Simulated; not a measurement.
# The substitutional impurity C_O in ThSO (P4/nmm) at charge −2, part 2 of 2

How does the lattice of ThSO (P4/nmm) respond to C_O at charge −2, and which states lie at the filling edge? The model is a cell of 48 host atoms with 1 O taken out and 1 C put in.

Plane-wave PAW DFT, r2SCAN; relaxation and single points of a defect supercell at fixed charge in a uniform background.

So far: Set-up; Relaxing the atoms, r2SCAN.

### 3. Levels and charges at this geometry

Level of this step: plane-wave PAW DFT, r2SCAN; single point of a charged defect supercell on the structure relaxed with r2SCAN.

The relaxed structure is kept and the sampling changed to a 2×2×2 shifted mesh. This run also reports how far each state near the gap is spread, and the spin density at the nuclei.

The sampling is now a 2×2×2 shifted mesh.

The input, qm2_M2.point/input.yaml:

```yaml
crystal:
  checkpoint: "../qm2_M2.relax.run"
  host: checkpoint
total_charge: -2
basis:
  ecutwfc: 500
  xc_grid: 2
hamiltonian:
  xc: r2scan
kpoints:
  mp_grid: { grid: [2, 2, 2], shift: [0.5, 0.5, 0.5] }
magnetization:
  spin_polarized: true
  initial_magnetization: 2
  spin_locking: { lock_magnetization: hard }
scf:
  occupations: { method: fermi_dirac, width: 0.01 }
  max_iter: 80
output:
  forces: true
  eigenvalues: true
  charged_corrections:
    epsilon: [7.75, 7.75, 7.21]
    static_epsilon: [26.59, 26.59, 20.78]
    defect_position: [0.5, 0.5, 0.5]
  eigenstates: { localisation: true }
  populations: true
  efg: {}
checkpoint:
  read: "../qm2_M2.relax.run"
  write: "../qm2_M2.point.run"
  compress: false
  write_wavefunctions: false
  write_every: 100000
```

On the command line:

```
$ dft run input.yaml --threads 4 --pin off --max-ram 7536MiB --backend cpu --events-out ev --progress --plain --runs-dir out
```

Numbers of over 12 decimals in the logs are rounded to 6 here.

Output:

```text
[...]
crystal.checkpoint: the structure is that of <dir>, a `relax` run, at its step 8: its result, under r2scan at a charge of -2 e; 48 atoms read, 0 with a starting moment; crystal.structure_sha256 for this input is
Th: projections on atomic orbitals take those of the free atom [Xe 4f14 5d10] 5f0 6s2 6p6 6d2 7s2, of charge +0.00 (hamiltonian.pseudopotentials.projection_atoms); [...]
Th: output.efg is read without spin–orbit coupling, which moves field gradients at and beside such atoms by some per cent and up to a factor of two; PAW files take it under magnetization.noncollinear and magnetization.spin_orbit
[...]
Crystal: 48 atoms, lattice volume = 856.856 Å³
Basis set: ecut = 500 eV, 21777 PW (Γ), exchange–correlation on 120×120×200 points (8 copies of the dense FFT grid, shifted against one another)
Bands: 241, of which v1, the nominal top of the filled ones, is band 192 counted from 1 (191 counted from 0)
Symmetry: 1 space group operations
[...]
k-points: 4 of 8 (time reversal used)
[...]
Stability of the state it starts from, as read at its close in the collinear treatment: not read, because the mixer in use, unlike msr1, does not test its closes by its own steps (another_mixer); its run was given moments
Starting moments: Σ|m| = 2 μB on 48 of 48 sites; this step starts from the density that it was given
[...]
SCF iter  13: F=-235272.795560 eV  HF=-235272.795560 eV  |F-HF|=3.70e-9  |Δ(HF+E_count)|=   1.59e-8  Δρ=5.74e-7 (↑4.71e-7 ↓5.74e-7)  dr2=1.21e-8  dr2_τ=6.86e-11  dr2_m=3.69e-10  M=2.000 μB ∫|m|=2.148 μB  ethr=8.45e-12  ⟨swp⟩=3.5  Hψ=4532  notcnv=0
SCF 1 converged in 13 iterations: F = -235272.795560 eV  dr2 = 1.21e-8
[...]
this state was not tested for a lower state beside it, because the mixer in use, unlike msr1, does not test its closes by its own steps (another_mixer; see scf.mixing.algorithm and scf.lower_state_search)
SCF converged after 13 iterations
Magnetization: 2.0000 μB (193.0000 up, 191.0000 down)
Absolute magnetization: 2.1514 μB (∫|ρ↑−ρ↓|, with the PAW one-centre terms)
[...]
Per-site moments (μB) at R_I (Å): [(0.011581, 0.978988), (0.029814, 0.989136), (0.00375198, 1.218726), [... 45 left out ...]
Free energy (F): -235272.795560 eV
[...]
Internal energy: -235272.795560 eV  (E = F + TS)
E sigma→0 (E₀):  -235272.795560 eV
Entropy (-TS):   -0.000000 eV (-0.000 meV/atom)
Fermi energy:    13.591409 (↑ 14.291676, ↓ 12.697708) eV
[...]
--- Forces (eV/Å), atoms counted from 1 ---
  atom   1  Th    -0.01029245    -0.05458676    -0.01918511
  atom   2  Th     0.00513895     0.01719906    -0.01486492
  [... 9 atoms left out ...]
  atom  12  O      0.00679148    -0.02216852    -0.02117881
  atom  13  Th    -0.01947235     0.00549962    -0.02075327
  [... 10 atoms left out ...]
  atom  24  O      0.04475872     0.00842820     0.04569606
  [... 7 atoms left out ...]
  atom  32  Th    -0.00004054    -0.09068698     0.09405637
  [... 3 atoms left out ...]
  atom  36  O     -0.01171607    -0.01848788    -0.03418834
  atom  37  Th    -0.00183443     0.00046933    -0.00293539
  [... 1 atom left out ...]
  atom  39  S      0.00927127     0.05141621    -0.11935425
  [... 4 atoms left out ...]
  atom  44  Th    -0.01121791    -0.10109953    -0.10018352
  [... 2 atoms left out ...]
  atom  47  C      0.00539297     0.05436149     0.04648171
  atom  48  O     -0.04862647     0.00152921     0.03008057
  max |Σ_I F_I| component: 1.61e-3 eV/Å
--- PAW observables at the nuclei: V_zz in 10²¹ V/m², potentials from the cell's mean, atoms counted from 1 ---
  [... 22 lines on atoms farther from the defect left out ...]
  atom  12  O  V_zz =    +0.776894   η = 0.5110   by run symmetry: allowed
            electrostatic potential = -630.317373 V   contact ρ = 2152.346746 e/Å³   contact ρ_s (e/Å³): all electrons +0.037769, valence +0.054635
  atom  13  Th V_zz =    +6.322026   η = 0.9337   by run symmetry: allowed
[...]
atom  24  O  V_zz =    +0.702813   η = 0.3580   by run symmetry: allowed
[...]
atom  32  Th V_zz =   +20.200594   η = 0.2386   by run symmetry: allowed
[...]
atom  36  O  V_zz =    +0.775275   η = 0.5150   by run symmetry: allowed
[...]
atom  37  Th V_zz =    +6.664820   η = 0.9771   by run symmetry: allowed
[...]
atom  39  S  V_zz =    +1.772428   η = 0.8585   by run symmetry: allowed
[...]
atom  44  Th V_zz =    +6.055405   η = 0.8862   by run symmetry: allowed
[...]
atom  47  C  V_zz =    +4.640912   η = 0.1441   by run symmetry: allowed
[...]
atom  48  O  V_zz =    +0.718890   η = 0.3924   by run symmetry: allowed
[...]
F Makov-Payne    = n/a  (the rows are of the electrons' constant alone; dft place-levels tells what screens the charge)
[...]
--- Band table (eV; the first three rows and the last of 8) ---
[...]
[... further k-points left out ...]
--- Löwdin populations: 48 sites ---
  site symbol       q [e]    m [muB]
     0     Th     11.1267     0.0364
     1     Th     11.1402     0.0927
  [... 9 atoms left out ...]
    11      O      6.5264     0.0102
    12     Th     11.2055     0.0423
  [... 10 atoms left out ...]
    23      O      6.5348     0.0079
  [... 7 atoms left out ...]
    31     Th     11.2137     0.1562
  [... 3 atoms left out ...]
    35      O      6.5266     0.0105
    36     Th     11.2058     0.0414
  [... 1 atom left out ...]
    38      S      6.3454     0.0713
  [... 4 atoms left out ...]
    43     Th     11.1945     0.0706
  [... 2 atoms left out ...]
    46      C      4.4723     0.5624
    47      O      6.5343     0.0076
  spilling = 0.003002 (of n_electrons = 384.000000)
```

Elapsed: 5.2 min, on 4 threads of Arm Neoverse V1, shared host; peak memory 5.9 GiB.

Under r2SCAN at a 2×2×2 shifted mesh the largest force component on this structure is 0.12 eV/Å, so it isn't at rest in these settings.

From eigenstates.tsv, first k-point; energies on the run's zero. The participation number counts the atoms that a state is spread over, of 48; bands count from 0.

| spin | band | energy (eV) | occupation | participation | largest share on | share |
| --- | --- | --- | --- | --- | --- | --- |
| down | 185 | 11.366 | 1.00 | 24.4 | S16 | 0.06 |
| down | 186 | 11.452 | 1.00 | 26.1 | S40 | 0.07 |
| down | 187 | 11.565 | 1.00 | 26.0 | S45 | 0.07 |
| down | 188 | 11.635 | 1.00 | 26.6 | S45 | 0.06 |
| down | 189 | 12.182 | 1.00 | 5.7 | C47 | 0.39 |
| down | 190 | 12.331 | 1.00 | 5.5 | C47 | 0.40 |
| down | 191 | 13.066 | 0.00 | 4.4 | C47 | 0.45 |
| down | 192 | 14.254 | 0.00 | 32.8 | Th2 | 0.05 |
| down | 193 | 14.575 | 0.00 | 33.9 | Th20 | 0.04 |
| down | 194 | 14.999 | 0.00 | 29.5 | Th38 | 0.05 |
| down | 195 | 15.283 | 0.00 | 24.6 | Th20 | 0.08 |
| up | 187 | 11.442 | 1.00 | 23.4 | S45 | 0.09 |
| up | 188 | 11.574 | 1.00 | 25.7 | S33 | 0.07 |
| up | 189 | 11.892 | 1.00 | 14.1 | C47 | 0.20 |
| up | 190 | 12.069 | 1.00 | 6.6 | C47 | 0.36 |
| up | 191 | 12.201 | 1.00 | 6.2 | C47 | 0.38 |
| up | 192 | 14.121 | 1.00 | 29.9 | Th2 | 0.06 |
| up | 193 | 14.461 | 0.00 | 34.0 | Th8 | 0.04 |
| up | 194 | 14.883 | 0.00 | 29.7 | Th31 | 0.05 |
| up | 195 | 15.188 | 0.00 | 23.0 | Th8 | 0.08 |
| up | 196 | 15.238 | 0.00 | 14.7 | Th14 | 0.10 |
| up | 197 | 15.240 | 0.00 | 14.7 | Th38 | 0.10 |

Under r2SCAN at the first k-point of a 2×2×2 shifted mesh, the highest filled state is spin up, spread over 30 of 48 atoms, and the lowest empty one, 1.06 eV below it, is spin down, spread over 4 of 48 atoms.

Löwdin populations of the atoms near the centre, and their excess over far atoms of the same element, which can also hold differences between inequivalent host sites (the log counts sites from 0):

| atom | distance from the centre (Å) | electrons | excess |
| --- | --- | --- | --- |
| C47 | 0.03 | 4.472 | - |
| Th32 | 2.30 | 11.214 | 0.070 |
| Th44 | 2.42 | 11.195 | 0.051 |
| Th13 | 2.43 | 11.206 | 0.062 |
| Th37 | 2.43 | 11.206 | 0.062 |
| O12 | 2.84 | 6.526 | -0.015 |
| O36 | 2.84 | 6.527 | -0.014 |
| O24 | 2.87 | 6.535 | -0.006 |

The largest moments in the atoms' spheres: C47 0.48, S39 0.07, Th32 0.06, Th38 0.03, Th2 0.03, Th26 0.03 μB.

Isotropic hyperfine couplings from the contact spin densities (Fermi contact term with core polarisation, no dipolar part), the largest:

| atom | isotope | distance from the centre (Å) | contact spin density (e/Å³) | A (MHz) |
| --- | --- | --- | --- | --- |
| Th32 | 229Th | 2.30 | 11.6 | 123.4 |
| Th44 | 229Th | 2.42 | 2.83 | 30.2 |
| C47 | 13C | 0.03 | 0.312 | 26.0 |
| Th37 | 229Th | 2.43 | -0.897 | -9.6 |
| Th13 | 229Th | 2.43 | -0.856 | -9.1 |
| S39 | 33S | 3.11 | 0.256 | 6.5 |
| Th26 | 229Th | 5.78 | -0.472 | -5.0 |
| Th7 | 229Th | 7.00 | -0.467 | -5.0 |
| Th31 | 229Th | 7.00 | -0.467 | -5.0 |
| Th19 | 229Th | 5.77 | -0.432 | -4.6 |

From the caveats of place-levels on the r2SCAN run of this state at a 2×2×2 shifted mesh, each cut to its opening words:

- charge −2 (2 μB): it parts from the run at its places by a charge that spreads by about 5.5 Å along one vector (2.3 Å or more is wide), by its potential at epsilon [7.75, 7.75, [...]
- charge −2 (2 μB): its alignment with the host at atomic sites is doubtful: the mean over the far sites moves by -0.0812 eV from their farther parts to their nearer, more than [...]
- charge −2 (2 μB): its displacements don't fall off away from the defect: farther atoms stand 0.027 Å off the host's places
- charge −2 (2 μB): its moments are held at its close (magnetization.spin_locking), by a field of 0.530 eV a Bohr magneton, and its energy and levels are of the state that this [...]
- charge −2 (2 μB): flagged: stability check not made

### 4. Outcome

```yaml
charge: −2
total_moment: 2.00 μB, locked in the input
energy_over_the_lowest_state_of_this_charge_uncorrected: 1.41 eV
energy_gained_in_the_first_finished_relaxation_of_this_state_as_set_up: 0.64 eV, from the randomly displaced start
largest_displacement_from_the_ideal_sites: 0.10 Å
neighbours_of_c47: Th 2.33, Th 2.41, Th 2.41, Th 2.42, O 2.85, O 2.86, O 2.86, O 2.86 Å
move_of_c47_off_its_site: 0.03 Å
highest_filled_state_at_the_first_k_point: spin up, spread over 30 of 48 atoms
lowest_empty_state_at_the_first_k_point: 1.06 eV below it, spin down, spread over 4 of 48 atoms
```

What this shows: At charge −2 the cell relaxes by 0.64 eV from its start (a figure that depends in part on that start) in its first finished relaxation; after the last one (r2SCAN) atoms stand up to 0.10 Å from the ideal sites; at the first k-point the highest filled state is spread over 30 of 48 atoms and the lowest empty one lies 1.06 eV below it. place-levels (r2SCAN) holds charge −2 at 0 μB (lowest) and 2 μB (1.26 eV over the lowest), and puts (−1/−2) at 0.91 eV above the valence top, with a gap of 1.51 eV. Another run of this charge, with another spin or start, lies 1.41 eV lower under r2SCAN at a 2×2×2 shifted mesh, so this is not the ground state. The energy fell by 0.641 eV from the randomly displaced start; against the sites as typed, Th32 ends farthest off, by 0.10 Å, once the mean shift is taken out. Limits: the images are only 8.0 Å apart; r2SCAN makes the gap too small and tends to spread out bound carriers; spin–orbit coupling, which can matter with heavy atoms, is left out; force components of up to 0.12 eV/Å remain in a run at the final settings.

[Logs are printed without paths, hosts, clocks, repeated set-up lines and the standing remarks that a program may print on its own settings, such as how far it seeks lower states.]

[Hosts, paths, dates, database ids (printed as entryN), source tags and the programs' standing remarks are cut or masked in the printed files.]

[A defect's name tells the site on which it was built; relaxed atoms can leave that site.]

[For some hosts the program warned that the k-mesh of the response run may be too coarse for force constants and the static dielectric constant; such warnings are not shown here.]
